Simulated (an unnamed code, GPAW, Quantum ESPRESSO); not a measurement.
# Bands by layer and vacuum level of bilayer MgCl2

How far below the vacuum do the levels of bilayer MgCl2 lie, and where along the normal do they sit?

Main program and level: unnamed code, Quantum ESPRESSO 7.5 and GPAW 26.7.0; DFT, PBEsol, plane-wave PAW, default files, scalar-relativistic, in the first sound run; inputs show where later runs differ.

## (1) The starting structure

Symmetry: P-4m2, No. 115, tetragonal system. The conventional cell has a = 3.933 Å, b = 3.933 Å, c = 5.664 Å, α = 90.00°, β = 90.00°, γ = 90.00°. Nearest to Cl lie 2 Mg at 2.37 Å. Mg has 4 Cl at 2.37 Å nearest. Farther neighbours and most contacts between anions are not listed.

## (2) The crystal that the slab is cut from

The crystal itself, as given and without relaxation, is the reference for what the surface changes.

Contents of input.yaml:

```yaml
crystal:
  lattice:
    - [3.933483, 0.0, 0.0]
    - [0.0, 3.933483, 0.0]
    - [0.0, 0.0, 5.664335]
  atoms:
    - { symbol: Cl, position: [0.5, 0.0, 0.765026] }
    - { symbol: Cl, position: [0.0, 0.5, 0.234974] }
    - { symbol: Mg, position: [0.5, 0.5, 0.0] }
kpoints:
  mp_grid: { grid: [6, 6, 4] }
scf:
  occupations: { method: fermi_dirac, width: 0.02 }
  n_extra_bands: 4
hamiltonian:
  xc: pbesol
  pseudopotentials: { kind: paw }
output:
  forces: true
  stress: true
```

Started as:

```sh
$ dft run input.yaml --threads 4 --pin off --max-ram 12288MiB --backend cpu --events-out ev --progress --plain --runs-dir out
```

Numbers of over 12 decimals in the logs are rounded to 6 here.

The program printed:

```text
scf.n_extra_bands = 4 over 12 filled bands (N_el = 24.0): the run solves 16 bands
Engine: dft, x86_64-unknown-linux-gnu
Pseudopotentials: kind: paw
Pseudopotential: Cl, paw, valence charge 7, recommended cutoff 420 eV (normal), Cl.paw
Pseudopotential: Mg, paw, valence charge 10, recommended cutoff 420 eV (normal), Mg.paw
Functional definition: PBEsol
  exchange = pbesol_x
  correlation = pbesol_c
Crystal: 3 atoms, lattice volume = 87.640 Å³
Basis set: ecut = 420 eV, 1723 PW (Γ), exchange–correlation on 54×54×80 points (8 copies of the dense FFT grid, shifted against one another)
Bands: 16, of which v1, the nominal top of the filled ones, is band 12 counted from 1 (11 counted from 0)
Symmetry: 8 space group operations
Space group: P-4m2 (ITA 115), of the structure as read, at distance tolerance 4.4e-5 Å
k-points: 30 of 144 (time reversal used)
Non-local potential: Cl, projectors of the file, l = 0: 2, l = 1: 2, l = 2: 2
Non-local potential: Mg, projectors of the file, l = 0: 3, l = 1: 2, l = 2: 1
PAW form: soft (Blöchl's): semilocal exchange-correlation on the pseudo side does not see the compensation charge
PAW frozen core: Cl, regenerated for the run's functional, and the local potential with it (the file was generated under x = pbe(κ = 0.804, μ = 0.219515), c = pbe(β = 0.066725))
PAW frozen core: Mg, regenerated for the run's functional, and the local potential with it (the file was generated under x = pbe(κ = 0.804, μ = 0.219515), c = pbe(β = 0.066725))
PAW one-centre angular grid: Cl, 110 points (default); XC on 64 Gauss nodes
PAW one-centre angular grid: Mg, 110 points (default); XC on 64 Gauss nodes
Initial density: superposition of atomic densities (neutral atoms: chi_scale 0, normalization atom), corrected by the library's trained network
Initial wavefunctions: pseudopotential atomic-orbital guess
Functional: x = pbesol(κ = 0.804, μ = 0.123457), c = pbesol(β = 0.046)
SCF iter   1: F=—  HF=-4038.892391 eV  |F-HF|=—  |Δ(HF+E_count)|=         —  Δρ=2.51e-3  dr2=7.44e-3  ethr=1.77e-3  ⟨swp⟩=7.4  Hψ=2868  notcnv=0
preconditioner: auto → none  [insulator: Δε(μ)=4.724 eV  Ē_g=12.156 eV  σ=0.020 eV  W_gap=1.00  n_scr=14 (ndim 8)  ℏωp=15.9 eV  f_vac=0.150  D(μ)=0.00/eV (n_scr^D=0)  ε∞_Penn≈2.7]
SCF iter   2: F=—  HF=-4038.889293 eV  |F-HF|=—  |Δ(HF+E_count)|=   3.10e-3  Δρ=8.01e-4  dr2=2.77e-4  ethr=3.10e-5  ⟨swp⟩=2.0  Hψ=1071  notcnv=0
SCF iter   3: F=—  HF=-4038.889312 eV  |F-HF|=—  |Δ(HF+E_count)|=   1.89e-5  Δρ=2.84e-4  dr2=3.87e-5  ethr=1.15e-6  ⟨swp⟩=2.0  Hψ=614  notcnv=0
SCF iter   4: F=—  HF=-4038.889313 eV  |F-HF|=—  |Δ(HF+E_count)|=   1.92e-6  Δρ=4.36e-5  dr2=1.05e-6  ethr=1.61e-7  ⟨swp⟩=2.5  Hψ=727  notcnv=0
SCF iter   5: F=—  HF=-4038.889315 eV  |F-HF|=—  |Δ(HF+E_count)|=   1.46e-6  Δρ=1.04e-5  dr2=1.52e-7  ethr=4.37e-9  ⟨swp⟩=2.0  Hψ=681  notcnv=0
SCF iter   6: F=-4038.889315 eV  HF=-4038.889315 eV  |F-HF|=6.90e-9  |Δ(HF+E_count)|=   3.49e-8  Δρ=3.35e-6  dr2=1.24e-8  ethr=4.17e-10  ⟨swp⟩=4.9  Hψ=1636  notcnv=0
SCF 1 converged in 6 iterations: F = -4038.889315 eV  dr2 = 1.24e-8
  greatest PAW one-centre occupation: 1.000 electrons in one spin orbital (limit 2), on the Mg atom at site 2 (counted from 0), in its partial waves of l = 0
SCF converged after 6 iterations
Free energy (F): -4038.889315 eV
Harris-Foulkes:  -4038.889315 eV  (|F-HF|=6.90e-9)
Internal energy: -4038.889315 eV  (E = F + TS)
E sigma→0 (E₀):  -4038.889315 eV
Fermi energy:    2.118817 eV
--- Per-component energies (eV) ---
  E_band       = -457.779256
  E_kinetic    = 397.486661
  E_local      = -2597.538096  (includes V_loc(G=0)·N_el)
  E_nonlocal   = 153.780754
  E_hartree    = 944.808011
  E_xc         = -240.233423
  E_vxc        = -279.361372  (∫ρ·V_xc dr)
  E_paw        = -1565.087328  (= ΣΔE_a)
  E_vpaw       = -21.762628  (= ΣTr[D̂ρ^β])
  E_aug_tail   = 0.000182  (compensation charges beyond the density's cutoff)
  E_ewald      = -1132.321803
  E_core_change = 0.215726  (= ΣΔE_core)
  E_smearing   = -0.000000  (= −TS)
  E_closure    = 0.000000  (closes the sum)
  Σ components = -4038.889315   (vs F -4038.889315, Δ=0.00e0)
--- Forces (eV/Å), atoms counted from 1 ---
  atom   1  Cl     0.00000000     0.00000000     0.11179845
  atom   2  Cl    -0.00000000     0.00000000    -0.11179845
  atom   3  Mg     0.00000000     0.00000000     0.00000000
  max |Σ_I F_I| component: 1.73e-18 eV/Å
--- Stress (GPa, compression-positive) ---
       -1.090174       0.000000      -0.000000
        0.000000      -1.090174       0.000000
       -0.000000       0.000000      -0.615906
  P = ⅓ Tr σ = -0.9321 GPa (-9.321 kbar)
```

Run time: 0.56 s. Hardware: 4 threads of Intel Xeon Gold 6455B (Sapphire Rapids), shared host; peak memory 0.43 GiB; 1.7 s of CPU time.

In the SCF lines HF is the Harris–Foulkes energy and dr2 the Hartree energy of the density residual, in eV; the loop may stop once dr2 is under the threshold and the program's other checks hold. Hψ counts applications of the Hamiltonian.

This step gave:

```
free energy         : -4038.8893 eV
Fermi energy        : 2.119 eV
gap by band count   : 4.769 eV
symmetry operations : 8
pressure            : -0.9321 GPa
```

Forces of up to 0.11 eV/Å remain, so this geometry is not at rest at this level.

## (3) Relaxing the atoms

System of this step: MgCl2. The cell holds 6 atoms: 4 Cl and 2 Mg. Cell: a = 3.933 Å, b = 3.933 Å, c = 23.326 Å, α = 90.0°, β = 90.0°, γ = 90.0°. It derives from MgCl2. How the cell was made: sheets cut from a layered crystal; 2 sheets. Regions: L1, 1 atom (1 Cl); L2, 1 atom (1 Mg); L3, 1 atom (1 Cl); rest, 3 atoms (2 Cl and 1 Mg). Vacuum lies along c.

The cut or typed positions aren't at rest, and spectra shift with geometry, so the relaxation comes first. A dispersion term is on, which sets the spacing of the sheets.

Contents of input.yaml:

```yaml
crystal:
  lattice:
    - [3.933483, 0.0, 0.0]
    - [0.0, 3.933483, 0.0]
    - [0.0, 0.0, 23.3262779046]
  atoms:
    - { symbol: Cl, position: [0.0, 0.5, 0.678474207] }
    - { symbol: Mg, position: [0.5, 0.5, 0.62141532] }
    - { symbol: Cl, position: [0.5, 0.0, 0.564356433] }
    - { symbol: Cl, position: [0.0, 0.5, 0.435643567] }
    - { symbol: Mg, position: [0.5, 0.5, 0.37858468] }
    - { symbol: Cl, position: [0.5, 0.0, 0.321525793] }
kpoints:
  mp_grid: { grid: [6, 6, 1] }
scf:
  occupations: { method: fermi_dirac, width: 0.02 }
  n_extra_bands: 8
hamiltonian:
  xc: pbesol
  pseudopotentials: { kind: paw }
  dispersion: d3bj
output:
  forces: true
  write_potential: true
  volumetric_format: []
relax:
  f_tol: 0.03
  max_steps: 45
```

The program printed:

```text
[...]
Crystal: 6 atoms, lattice volume = 360.911 Å³
Basis set: ecut = 420 eV, 7093 PW (Γ), exchange–correlation on 54×54×320 points (8 copies of the dense FFT grid, shifted against one another)
Bands: 32, of which v1, the nominal top of the filled ones, is band 24 counted from 1 (23 counted from 0)
Symmetry: 8 space group operations
[...]
k-points: 10 of 36
[...]
SCF iter   1: F=—  HF=-8078.450987 eV  |F-HF|=—  |Δ(HF+E_count)|=         —  Δρ=1.71e-3  dr2=1.40e-2  ethr=1.77e-3  ⟨swp⟩=9.6  Hψ=1857  notcnv=0
[...]
SCF iter   6: F=-8078.450362 eV  HF=-8078.450362 eV  |F-HF|=1.80e-10  |Δ(HF+E_count)|=   8.89e-7  Δρ=4.34e-6  dr2=1.21e-7  ethr=3.97e-9  ⟨swp⟩=7.8  Hψ=2108  notcnv=0
SCF 1 converged in 6 iterations: F = -8078.450362 eV  dr2 = 1.21e-7
[...]
relax step   1: F+E_penalty+E_count = -8078.45036215 eV  Δ(F+E_penalty+E_count) = +0.000e0 eV  max|allowed force component| = 1.389e-1 eV/Å  Δτ_max = 0.0000 Å  (6 SCF iters, dr2 threshold 2.25e-5 eV, accepted)
[...]
iter 1 solved again at ethr=2.29e-4 eV; its pass at ethr=3.10e-3 eV (dr2=1.10e-1 eV) is discarded
[...]
SCF iter   6: F=-8078.483484 eV  HF=-8078.483484 eV  |F-HF|=1.35e-7  |Δ(HF+E_count)|=   6.96e-6  Δρ=5.51e-6  dr2=1.09e-7  ethr=2.51e-9  ⟨swp⟩=10.0  Hψ=2189  notcnv=0
SCF 2 converged in 6 iterations: F = -8078.483484 eV  dr2 = 1.09e-7
relax step   2: F+E_penalty+E_count = -8078.48348418 eV  Δ(F+E_penalty+E_count) = -3.312e-2 eV  max|allowed force component| = 6.969e-2 eV/Å  Δτ_max = 0.1947 Å  (6 SCF iters, dr2 threshold 1.21e-6 eV, accepted)
SCF iter   1: F=—  HF=-8078.499556 eV  |F-HF|=—  |Δ(HF+E_count)|=         —  Δρ=5.65e-3  dr2=1.13e-1  ethr=2.40e-3  ⟨swp⟩=6.2  Hψ=1220  notcnv=0
[...]
SCF iter   7: F=-8078.501111 eV  HF=-8078.501111 eV  |F-HF|=1.72e-8  |Δ(HF+E_count)|=   2.84e-7  Δρ=2.69e-6  dr2=2.88e-8  ethr=2.08e-10  ⟨swp⟩=9.5  Hψ=2035  notcnv=0
SCF 3 converged in 7 iterations: F = -8078.501111 eV  dr2 = 2.88e-8
relax step   3: F+E_penalty+E_count = -8078.50111105 eV  Δ(F+E_penalty+E_count) = -1.763e-2 eV  max|allowed force component| = 2.814e-2 eV/Å  Δτ_max = 0.1945 Å  (7 SCF iters, accepted)
SCF iter   1: F=—  HF=-8078.501343 eV  |F-HF|=—  |Δ(HF+E_count)|=         —  Δρ=8.78e-4  dr2=2.66e-3  ethr=5.57e-5  ⟨swp⟩=5.0  Hψ=902  notcnv=0  defer=31
[...]
SCF iter   6: F=-8078.501516 eV  HF=-8078.501516 eV  |F-HF|=3.53e-9  |Δ(HF+E_count)|=   1.48e-7  Δρ=1.28e-6  dr2=6.21e-9  ethr=2.08e-10  ⟨swp⟩=9.0  Hψ=1947  notcnv=0
SCF 4 converged in 6 iterations: F = -8078.501516 eV  dr2 = 6.21e-9
relax step   4: F+E_penalty+E_count = -8078.50151565 eV  Δ(F+E_penalty+E_count) = -4.046e-4 eV  max|allowed force component| = 8.552e-3 eV/Å  Δτ_max = 0.0336 Å  (6 SCF iters, accepted)
NSCF: frozen V_eff on 10 k-points
the band table was solved once a step of the walk had ended and its energy, with any forces and stress, was formed, with the checks that follow a solve (2081 applications of the Hamiltonian). They found nothing against the state; the energy, forces and stress were not computed again (output.eigenvalues in the input reference)
WARN: The output density's exchange-correlation potential varies sharply where the density is thin. Do not read a vacuum level from v_tot or v_xc, or from such a field of the output density. On a cell that repeats whose density bears no net charge and no dipole along the vacuum's axis use v_es (v_loc + v_h of the components); under efield.dipole_correction with no amplitude use v_es + v_field, which holds any externa [...]
SCF converged after 6 iterations
Free energy (F): -8078.501516 eV
[...]
Internal energy: -8078.501516 eV  (E = F + TS)
E sigma→0 (E₀):  -8078.501516 eV
Fermi energy:    -1.752846 eV
[...]
--- Forces (eV/Å), atoms counted from 1 ---
  atom   1  Cl    -0.00000000     0.00000000     0.00343939
  atom   2  Mg     0.00000000     0.00000000     0.00812086
  atom   3  Cl     0.00000000     0.00000000    -0.00855170
  atom   4  Cl     0.00000000     0.00000000     0.00855170
  atom   5  Mg     0.00000000     0.00000000    -0.00812086
  atom   6  Cl     0.00000000     0.00000000    -0.00343939
  max |Σ_I F_I| component: 8.67e-18 eV/Å
--- Band table (eV; the first three rows and the last of 10) ---
  k-point 0: bands = [... 20 lower, -4.4382, -4.4382, -4.3140, -4.3140, 0.7466, 1.5028, 2.1406, 2.3295, ... 4 higher]
  k-point 1: bands = [... 20 lower, -4.5162, -4.4095, -4.3969, -4.3137, 1.2893, 1.8544, 2.4921, 2.7772, ... 4 higher]
  k-point 2: bands = [... 20 lower, -4.7158, -4.4146, -4.3629, -4.3076, 2.2057, 2.2701, 3.4206, 3.7075, ... 4 higher]
  k-point 9: bands = [... 20 lower, -5.1617, -5.1617, -4.9084, -4.4648, 2.4128, 2.4128, 3.2349, 3.2349, ... 4 higher]
--- Relaxed structure (4 steps of the walk, 4 accepted, 0 SCFs on fresh bases) ---
  F+E_penalty+E_count = -8078.50151565 eV   max|allowed force component| = 8.552e-3 eV/Å
  atoms:
    - { symbol: Cl, position: [0, 0.5, 0.660348] }
    - { symbol: Mg, position: [0.5, 0.5, 0.604545] }
    - { symbol: Cl, position: [0.5, 0.0, 0.549298] }
    - { symbol: Cl, position: [0, 0.5, 0.450702] }
    - { symbol: Mg, position: [0.5, 0.5, 0.395455] }
    - { symbol: Cl, position: [0.5, 0.0, 0.339652] }
```

Elapsed: 5.4 s, on 4 threads; peak memory 0.67 GiB.

The steps of the relaxation:

```csv
step,energy less that of the first step (eV),largest force component (eV/Å)
1,0.0000,0.1389
2,-0.0331,0.0697
3,-0.0507,0.0281
4,-0.0512,0.0086
```

Forces are held to the 8 operations that the run works with; a distortion that breaks them can't arise in this run.

The atoms that moved most (Å):

```csv
atom,dx,dy,dz,length
Cl1,0.000,0.000,-0.423,0.423
Cl6,0.000,0.000,0.423,0.423
Mg5,0.000,0.000,0.394,0.394
Mg2,0.000,0.000,-0.394,0.394
Cl4,0.000,0.000,0.351,0.351
Cl3,0.000,0.000,-0.351,0.351
```

The relaxed structure:

```xyz
6
Lattice="3.9335 0.0000 0.0000 0.0000 3.9335 0.0000 0.0000 0.0000 23.3263" Properties=species:S:1:pos:R:3
Cl    0.0000    1.9667   15.4035
Mg    1.9667    1.9667   14.1018
Cl    1.9667    0.0000   12.8131
Cl    0.0000    1.9667   10.5132
Mg    1.9667    1.9667    9.2245
Cl    1.9667    0.0000    7.9228
```

Numbers from this step:

| Item | Value |
| --- | --- |
| free energy | -8078.5015 eV |
| Fermi energy | -1.753 eV |
| gap on the k-mesh | 5.037 eV |
| ionisation potential, upper face | 8.046 eV |
| upper vacuum level less the lowest empty level (Kohn–Sham affinity) | 3.009 eV |
| ionisation potential, lower face | 8.046 eV |

The relaxation ends 8.5 meV an atom lower, with a largest force component of 0.0086 eV/Å.

(Continued in part 2 of 7.)

[Logs are printed without paths, hosts, clocks, repeated set-up lines and the standing remarks that a program may print on its own settings, such as how far it seeks lower states.]

[Hosts, paths, dates, database ids (printed as entryN), source tags and the programs' standing remarks are cut or masked in the printed files.]

[Maps of the electrostatic potential energy from the unnamed code leave out the sawtooth potential of an applied field or a dipole correction, so their vacuum need not be flat; work functions include it.]
